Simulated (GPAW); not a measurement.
**KI: what the settings do to the optical spectrum**

Aim: to see which settings the spectrum of KI depends on, and what each costs.

Method: DFT, PBE, plane-wave PAW (GPAW data sets), scalar-relativistic, RPA, optical limit, in GPAW 26.7.0.

## 1. The starting structure

Symmetry: Fm-3m, No. 225, cubic system. The conventional cell has a = 7.066 Å, b = 7.066 Å, c = 7.066 Å, α = 90.00°, β = 90.00°, γ = 90.00°. Nearest to I lie 6 K at 3.53 Å. Nearest to K lie 6 I at 3.53 Å. Farther neighbours and most contacts between anions are not listed.

Coordinates:

```
I K
1.0
     0.00000    3.53277    3.53277
     3.53277    0.00000    3.53277
     3.53277    3.53277    0.00000
I K
1 1
Direct
  0.50000 0.50000 0.50000
  0.00000 0.00000 0.00000
```

## 2. Ground state

First the ground state: is it a metal or has it a gap?

This step: DFT, PBE, plane-wave PAW (GPAW data sets), scalar-relativistic, ground state (GPAW 26.7.0).

Input file gs.py:

```python
from ase import Atoms
from ase.dft.bandgap import bandgap
from gpaw import GPAW, PW, FermiDirac

atoms = Atoms(['I', 'K'],
              cell=[[0.000000000000, 3.532775000000, 3.532775000000],
                    [3.532775000000, 0.000000000000, 3.532775000000],
                    [3.532775000000, 3.532775000000, 0.000000000000]],
              scaled_positions=[[0.500000000000, 0.500000000000, 0.500000000000],
                                [0.000000000000, 0.000000000000, 0.000000000000]],
              pbc=[True, True, True])
atoms.calc = GPAW(mode=PW(500), xc='PBE', kpts={'size': (6, 6, 6), 'gamma': True},
                  occupations=FermiDirac(0.05), maxiter=150, txt='gs.txt')
print('energy (eV)', atoms.get_potential_energy())
print('Fermi level (eV)', atoms.calc.get_fermi_level())
print('valence electrons', atoms.calc.get_number_of_electrons())
print('gap (eV)', bandgap(atoms.calc, output=None)[0])
print('direct gap (eV)', bandgap(atoms.calc, direct=True, output=None)[0])
atoms.calc.write('gs.gpw')
```

Launch:

```console
> OMP_NUM_THREADS=1 python gs.py
```

Numbers of over 12 decimals in the logs are rounded to 6 here.

The program printed:

```text
__  _  _
 | _ |_)|_||  |
 |__||  | ||/\| - 26.7.0

Versions:
  Python: 3.12.14
  ASE:    3.29.0
  Numpy:  2.5.5
  Scipy:  1.18.1
  Libxc:  7.0.0

Input parameters:
  mode=PW(ecut=500.0),
  kpts=MonkhorstPack(size=(6, 6, 6), gamma=True),
  maxiter=150,
  occupations=Occupations(name='fermi-dirac', width=0.05, fixmagmom=False),
  xc=XC(name='PBE')

Diagonalizing LCAO Hamiltonian
Converting LCAO to pw mode

[...]
|          1 |       -11.519 |     2.000 |
|          2 |       -11.519 |     2.000 |
[...]
|          7 |         0.472 |     2.000 |
|          8 |         4.449 |     0.000 |

Gap: 3.977 eV
Transition (v -> c):
  (s=0, k=0, n=7, [0.00, 0.00, 0.00]) -> (s=0, k=0, n=8, [0.00, 0.00, 0.00])
No difference between direct/indirect transitions

--- standard output ---
energy (eV) -5.722466
Fermi level (eV) 2.226913
valence electrons 16.0
gap (eV) 3.976871
direct gap (eV) 3.976871
[key lines of the parts left out:]
Converged in 9 steps
Free energy:      -5.722466
dipole moment: (-25.748971, -25.748971, -25.748971)  # |e|*Ang
```

It took 13 s on 1 thread of Arm Neoverse N1, shared host; peak memory 0.15 GiB.

Read-outs, printed or worked out from the files:

| Property | Result |
| --- | --- |
| energy | -5.722 eV |
| Fermi energy | 2.227 eV |
| gap on the k-mesh | 3.977 eV |
| direct gap on the mesh | 3.977 eV |
| electrons | 16 |

There is a gap, 3.98 eV on this mesh (points off the mesh can give less), so no carriers' term is needed.

## 3. Bands for the response

At the fixed density, many empty bands are solved on the mesh of the response, since the spectrum sums over them.

This step: DFT, PBE, plane-wave PAW (GPAW data sets), scalar-relativistic, bands at fixed density (GPAW 26.7.0).

Input file nscf.py:

```python
from ase.dft.bandgap import bandgap
from gpaw import GPAW, FermiDirac

calc = GPAW('gs.gpw').fixed_density(kpts={'size': (9, 9, 9), 'gamma': True}, nbands=78, convergence={'bands': 72},
                                    occupations=FermiDirac(0.001), txt='nscf.txt')
print('gap (eV)', bandgap(calc, output=None)[0])
print('direct gap (eV)', bandgap(calc, direct=True, output=None)[0])
print('top band over the Fermi level (eV)', min(calc.get_eigenvalues(kpt=k)[71] for k in range(len(calc.get_ibz_k_points()))) - calc.get_fermi_level())
calc.write('full.gpw', mode='all')
```

Launch:

```console
> OMP_NUM_THREADS=1 python nscf.py
```

The program printed:

```text
Diagonalizing LCAO Hamiltonian
Converting LCAO to pw mode
convergence criteria:
- Maximum integral of absolute [eigenst]ate change: 4e-08 eV^2 / valence electron
maximum number of iterations: 150

SCF iterations
|iter     |      energy | eigst |  dens |
|iter:   1||             | +4.14 |       |
|iter:   2||             | +2.92 |       |
|iter:   3||             | +1.87 |       |
[...]
|iter:  18||             | -7.07 |       |
|iter:  19||             | -7.39 |       |
|iter:  20||             | -7.60c|       |
SCF steps: 20
  __  _  _
 | _ |_)|_||  |
 |__||  | ||/\| - 26.7.0

Versions:
  Python: 3.12.14
  ASE:    3.29.0
  Numpy:  2.5.5
  Scipy:  1.18.1
  Libxc:  7.0.0

Input parameters:
  mode=PW(ecut=500.0),
  convergence={'bands': 72},
  gpts=array([27, 27, 27]),
  kpts=MonkhorstPack(size=(9, 9, 9), gamma=True),
  maxiter=150,
  nbands=78,
  occupations=Occupations(name='fermi-dirac', width=0.001, fixmagmom=False),
  parallel={},
  xc=XC(name='PBE')

--- standard output ---
gap (eV) 3.976871
direct gap (eV) 3.976871
top band over the Fermi level (eV) 40.983164
```

The job ended after 6.6 min (1 thread; peak memory 0.27 GiB).

## 4. Dielectric function, RPA

Transitions between filled and empty bands, summed over the zone, give the optical response, so mesh, band count and broadening shape it.

The induced potential is part of this response.

This step: DFT, PBE, plane-wave PAW (GPAW data sets), scalar-relativistic, RPA, optical limit (GPAW 26.7.0).

Input file df.py:

```python
from gpaw.response.df import DielectricFunction

df = DielectricFunction('full.gpw', frequencies={'type': 'nonlinear', 'domega0': 0.03, 'omega2': 8},
                        ecut=50,
                        eta=0.15,
                        nbands=72,
                        txt='df.txt')
for direction in ['x']:
    df.get_dielectric_function(xc='RPA', direction=direction, filename=f'df_{direction}.csv')
```

Launch:

```console
> OMP_NUM_THREADS=1 python df.py
```

The program printed:

```text
Using integrator: PointIntegrator
NonLinearFrequencyDescriptor(from 0.000 to 76.487 eV, 515 points)
Nonperiodic BCs:  [False False False]
Using integrator: PointIntegrator
NonLinearFrequencyDescriptor(from 0.000 to 76.487 eV, 515 points)
Nonperiodic BCs:  [False False False]

Calculating chi0 body with:
    Ground state adapter containing:
    Number of spins: 1
    Number of kpoints: 729
    Number of irreducible kpoints: 35
    Number of completely occupied states: 8
    Number of partially occupied states: 8

    Linear response parametrization:
    q_c: [0.0, 0.0, 0.0]
[...]
Calculating chi0 optical extensions with:
    Ground state adapter containing:
    Number of spins: 1
    Number of kpoints: 729
    Number of irreducible kpoints: 35
    Number of completely occupied states: 8
    Number of partially occupied states: 8

    Linear response parametrization:
    Number of frequency points: 515
    Planewave cutoff: 50.0
    Number of bands: 72
    Number of planewaves: 65
    Broadening (eta): 0.15
Integrating chi0 head and wings.

Symmetries of q_c:
    Direct symmetries (Uq -> q): 48
    Indirect symmetries (TUq -> q): 0
In total 48 allowed symmetries.

35 groups of equivalent kpoints. 95.198903% reduction.

Integral kind: spectral function wings
```

Elapsed: 36 s, on 1 thread; peak memory 0.32 GiB.

Numbers from this step:

| Quantity | Value |
| --- | --- |
| electronic dielectric constant ε∞, mean over x, y and z (by symmetry where fewer were run) | 2.616 |
| main peak of Im epsilon, first axis | 6.308 eV |

Values under the direct gap are tails of Lorentzian lines. Im ε, E ∥ x against photon energy; read off at these points:

| photon energy (eV) | Im ε, E ∥ x |
| --- | --- |
| 0.00 | 0 |
| 0.50 | 0.00435 |
| 1.00 | 0.00905 |
| 1.50 | 0.0146 |
| 2.00 | 0.0215 |
| 2.50 | 0.0313 |
| 3.00 | 0.0470 |
| 3.50 | 0.0800 |
| 4.00 | 0.234 |
| 4.50 | 0.614 |
| 5.00 | 1.14 |
| 5.50 | 1.83 |
| 6.00 | 3.22 |
| 6.28 | 3.64 |
| 6.50 | 3.18 |
| 7.00 | 2.00 |
| 7.50 | 2.14 |
| 8.00 | 2.75 |
| 8.50 | 2.40 |
| 9.00 | 2.53 |
| 9.50 | 2.81 |
| 10.00 | 1.61 |
| 10.50 | 0.806 |
| 11.00 | 1.03 |
| 11.50 | 0.573 |
| 12.00 | 0.337 |
| 12.50 | 0.469 |
| 13.00 | 0.612 |
| 13.50 | 1.03 |

The most distinct maxima of the Im ε, E ∥ x lie at 6.28, 7.97 and 9.48 eV, the highest at 6.28 eV. 

## 5. Scissors of 0.4 eV

A scissors shift moves all empty bands up rigidly, as a cheap stand-in for the quasiparticle correction.

Edit df.py of step 4 so:

```diff
@@ -6,2 +6,3 @@
                         nbands=72,
+                        eshift=0.4,
                         txt='df.txt')
```

Launch:

```console
> OMP_NUM_THREADS=1 python df.py
```

The program printed:

```text
Using integrator: PointIntegrator
NonLinearFrequencyDescriptor(from 0.000 to 76.487 eV, 515 points)
Nonperiodic BCs:  [False False False]
Using integrator: PointIntegrator
NonLinearFrequencyDescriptor(from 0.000 to 76.487 eV, 515 points)
Nonperiodic BCs:  [False False False]

Calculating chi0 body with:
    Ground state adapter containing:
    Number of spins: 1
    Number of kpoints: 729
    Number of irreducible kpoints: 35
    Number of completely occupied states: 8
    Number of partially occupied states: 8

    Linear response parametrization:
    q_c: [0.0, 0.0, 0.0]
[...]
Calculating chi0 optical extensions with:
    Ground state adapter containing:
    Number of spins: 1
    Number of kpoints: 729
    Number of irreducible kpoints: 35
    Number of completely occupied states: 8
    Number of partially occupied states: 8

    Linear response parametrization:
    Number of frequency points: 515
    Planewave cutoff: 50.0
    Number of bands: 72
    Number of planewaves: 65
    Broadening (eta): 0.15
Integrating chi0 head and wings.

Symmetries of q_c:
    Direct symmetries (Uq -> q): 48
    Indirect symmetries (TUq -> q): 0
In total 48 allowed symmetries.

35 groups of equivalent kpoints. 95.198903% reduction.

Integral kind: spectral function wings
```

The job ended after 36 s (1 thread; peak memory 0.32 GiB).

Read-outs, printed or worked out from the files:

```
electronic dielectric constant ε∞, mean over x, y and z (by symmetry where fewer were run) : 2.547
main peak of Im epsilon, first axis                                                        : 6.702 eV
```

The runs together. Table of Im ε by photon energy; read off at these points:

```csv
photon energy (eV),base run,scissors of 0.4 eV
0.00,0,0
0.50,0.00435,0.00364
1.00,0.00905,0.00753
1.50,0.0146,0.0120
2.00,0.0215,0.0174
2.50,0.0313,0.0246
3.00,0.0470,0.0350
3.50,0.0800,0.0525
4.00,0.234,0.0938
4.50,0.614,0.281
5.00,1.14,0.573
5.50,1.83,1.15
6.00,3.22,2.33
6.28,3.64,2.81
6.50,3.18,3.39
6.71,2.69,3.65
7.00,2.00,2.94
7.50,2.14,1.94
8.00,2.75,2.14
8.50,2.40,2.57
9.00,2.53,2.39
9.50,2.81,2.66
9.89,1.99,2.83
10.00,1.61,2.72
10.50,0.806,1.39
11.00,1.03,0.846
11.50,0.573,0.959
12.00,0.337,0.520
12.50,0.469,0.342
13.00,0.612,0.505
13.50,1.03,0.693
```

ε∞ goes from 2.62 to 2.55 and the main peak goes from 6.31 to 6.70 eV, at about the same cost with the bands' step included (this step alone took 36 s, against 36 s).

The most distinct maxima of the Im ε (base run) lie at 6.28, 7.97 and 9.48 eV, the highest at 6.28 eV. 

## 6. Scissors of 0.8 eV

Edit df.py of step 5 so:

```diff
@@ -6,3 +6,3 @@
                         nbands=72,
-                        eshift=0.4,
+                        eshift=0.8,
                         txt='df.txt')
```

Launch:

```console
> OMP_NUM_THREADS=1 python df.py
```

The program printed:

```text
Using integrator: PointIntegrator
NonLinearFrequencyDescriptor(from 0.000 to 76.487 eV, 515 points)
Nonperiodic BCs:  [False False False]
Using integrator: PointIntegrator
NonLinearFrequencyDescriptor(from 0.000 to 76.487 eV, 515 points)
Nonperiodic BCs:  [False False False]

Calculating chi0 body with:
    Ground state adapter containing:
    Number of spins: 1
    Number of kpoints: 729
    Number of irreducible kpoints: 35
    Number of completely occupied states: 8
    Number of partially occupied states: 8

    Linear response parametrization:
    q_c: [0.0, 0.0, 0.0]
[...]
Calculating chi0 optical extensions with:
    Ground state adapter containing:
    Number of spins: 1
    Number of kpoints: 729
    Number of irreducible kpoints: 35
    Number of completely occupied states: 8
    Number of partially occupied states: 8

    Linear response parametrization:
    Number of frequency points: 515
    Planewave cutoff: 50.0
    Number of bands: 72
    Number of planewaves: 65
    Broadening (eta): 0.15
Integrating chi0 head and wings.

Symmetries of q_c:
    Direct symmetries (Uq -> q): 48
    Indirect symmetries (TUq -> q): 0
In total 48 allowed symmetries.

35 groups of equivalent kpoints. 95.198903% reduction.

Integral kind: spectral function wings
```

Wall time 42 s (1 thread); peak memory 0.32 GiB.

Numbers from this step:

```
electronic dielectric constant ε∞, mean over x, y and z (by symmetry where fewer were run) : 2.484
main peak of Im epsilon, first axis                                                        : 7.104 eV
```

The runs together. Im ε against photon energy; read off at these points:

| photon energy (eV) | base run | scissors of 0.8 eV |
| --- | --- | --- |
| 0.00 | 0 | 0 |
| 0.50 | 0.00435 | 0.00308 |
| 1.00 | 0.00905 | 0.00635 |
| 1.50 | 0.0146 | 0.0100 |
| 2.00 | 0.0215 | 0.0144 |
| 2.50 | 0.0313 | 0.0199 |
| 3.00 | 0.0470 | 0.0274 |
| 3.50 | 0.0800 | 0.0387 |
| 4.00 | 0.234 | 0.0586 |
| 4.50 | 0.614 | 0.113 |
| 5.00 | 1.14 | 0.388 |
| 5.50 | 1.83 | 0.638 |
| 6.00 | 3.22 | 1.04 |
| 6.28 | 3.64 | 1.72 |
| 6.50 | 3.18 | 2.50 |
| 7.00 | 2.00 | 3.57 |
| 7.10 | 1.94 | 3.66 |
| 7.50 | 2.14 | 2.72 |
| 8.00 | 2.75 | 2.05 |
| 8.50 | 2.40 | 2.32 |
| 9.00 | 2.53 | 2.35 |
| 9.50 | 2.81 | 2.34 |
| 10.00 | 1.61 | 2.78 |
| 10.31 | 0.975 | 2.85 |
| 10.50 | 0.806 | 2.55 |
| 11.00 | 1.03 | 1.20 |
| 11.50 | 0.573 | 0.937 |
| 12.00 | 0.337 | 0.878 |
| 12.50 | 0.469 | 0.460 |
| 13.00 | 0.612 | 0.378 |
| 13.50 | 1.03 | 0.533 |

ε∞ goes from 2.62 to 2.48 and the main peak goes from 6.31 to 7.10 eV, at about the same cost with the bands' step included (this step alone took 42 s, against 36 s).

The most distinct maxima of the Im ε (base run) lie at 6.28, 7.97 and 9.48 eV, the highest at 6.28 eV. 

## 7. Scissors of 1.2 eV

The gap is opened by hand; the transitions move up and the static response falls.

Edit df.py of step 6 so:

```diff
@@ -6,3 +6,3 @@
                         nbands=72,
-                        eshift=0.8,
+                        eshift=1.2,
                         txt='df.txt')
```

Launch:

```console
> OMP_NUM_THREADS=1 python df.py
```

The program printed:

```text
Using integrator: PointIntegrator
NonLinearFrequencyDescriptor(from 0.000 to 76.487 eV, 515 points)
Nonperiodic BCs:  [False False False]
Using integrator: PointIntegrator
NonLinearFrequencyDescriptor(from 0.000 to 76.487 eV, 515 points)
Nonperiodic BCs:  [False False False]

Calculating chi0 body with:
    Ground state adapter containing:
    Number of spins: 1
    Number of kpoints: 729
    Number of irreducible kpoints: 35
    Number of completely occupied states: 8
    Number of partially occupied states: 8

    Linear response parametrization:
    q_c: [0.0, 0.0, 0.0]
[...]
Calculating chi0 optical extensions with:
    Ground state adapter containing:
    Number of spins: 1
    Number of kpoints: 729
    Number of irreducible kpoints: 35
    Number of completely occupied states: 8
    Number of partially occupied states: 8

    Linear response parametrization:
    Number of frequency points: 515
    Planewave cutoff: 50.0
    Number of bands: 72
    Number of planewaves: 65
    Broadening (eta): 0.15
Integrating chi0 head and wings.

Symmetries of q_c:
    Direct symmetries (Uq -> q): 48
    Indirect symmetries (TUq -> q): 0
In total 48 allowed symmetries.

35 groups of equivalent kpoints. 95.198903% reduction.

Integral kind: spectral function wings
```

Elapsed: 38 s, on 1 thread; peak memory 0.32 GiB.

This step gave:

| Quantity | Value |
| --- | --- |
| electronic dielectric constant ε∞, mean over x, y and z (by symmetry where fewer were run) | 2.427 |
| main peak of Im epsilon, first axis | 7.503 eV |

The runs together. Im ε against photon energy; read off at these points:

```
photon energy (eV)  base run  scissors of 1.2 eV
             0.000         0                   0
             0.250   0.00215             0.00131
             0.500   0.00435             0.00264
             0.750   0.00663             0.00400
             1.000   0.00905             0.00542
             1.250    0.0117             0.00691
             1.500    0.0146             0.00849
             1.750    0.0178              0.0102
             2.000    0.0215              0.0121
             2.250    0.0259              0.0141
             2.500    0.0313              0.0165
             2.750    0.0381              0.0191
             3.000    0.0470              0.0222
             3.250    0.0596              0.0258
             3.500    0.0800              0.0302
             3.750     0.124              0.0356
             4.000     0.234              0.0425
             4.250     0.471              0.0519
             4.500     0.614              0.0655
             4.750     0.708              0.0884
             5.000      1.14               0.143
             5.250      1.04               0.256
             5.500      1.83               0.566
             5.750      2.51               0.586
             6.000      3.22               0.791
             6.250      3.62                1.18
             6.282      3.64                1.18
             6.500      3.18                1.10
             6.750      2.59                2.12
             7.000      2.00                2.58
             7.250      2.10                3.31
             7.500      2.14                3.66
             7.750      2.44                3.06
             7.966      2.76                2.57
             8.000      2.75                2.48
             8.250      2.28                1.96
             8.500      2.40                2.16
             8.750      2.35                2.13
             9.000      2.53                2.58
             9.250      2.79                2.70
             9.500      2.81                2.29
             9.750      2.43                2.44
            10.000      1.61                2.42
            10.250      1.08                2.61
            10.500     0.806                2.81
            10.750     0.976                2.83
            11.000      1.03                2.36
            11.250     0.809                1.52
            11.500     0.573                1.02
            11.750     0.417               0.833
            12.000     0.337                1.05
            12.250     0.394                1.01
            12.500     0.469               0.766
            12.750     0.539               0.556
            13.000     0.612               0.391
            13.250     0.794               0.343
            13.500      1.03               0.420
            13.750     0.964               0.493
```

ε∞ goes from 2.62 to 2.43 and the main peak goes from 6.31 to 7.50 eV, at about the same cost with the bands' step included (this step alone took 38 s, against 36 s).

The most distinct maxima of the Im ε (base run) lie at 6.28, 7.97 and 9.48 eV, the highest at 6.28 eV. 

[end of part 1 of 2]

[Machine, clock and banner lines and Python warnings are left out of the logs.]

[Logs are printed without paths, hosts, clocks, repeated set-up lines and the standing remarks that a program may print on its own settings, such as how far it seeks lower states.]

[Hosts, paths, dates, database ids (printed as entryN), source tags and the programs' standing remarks are cut or masked in the printed files.]
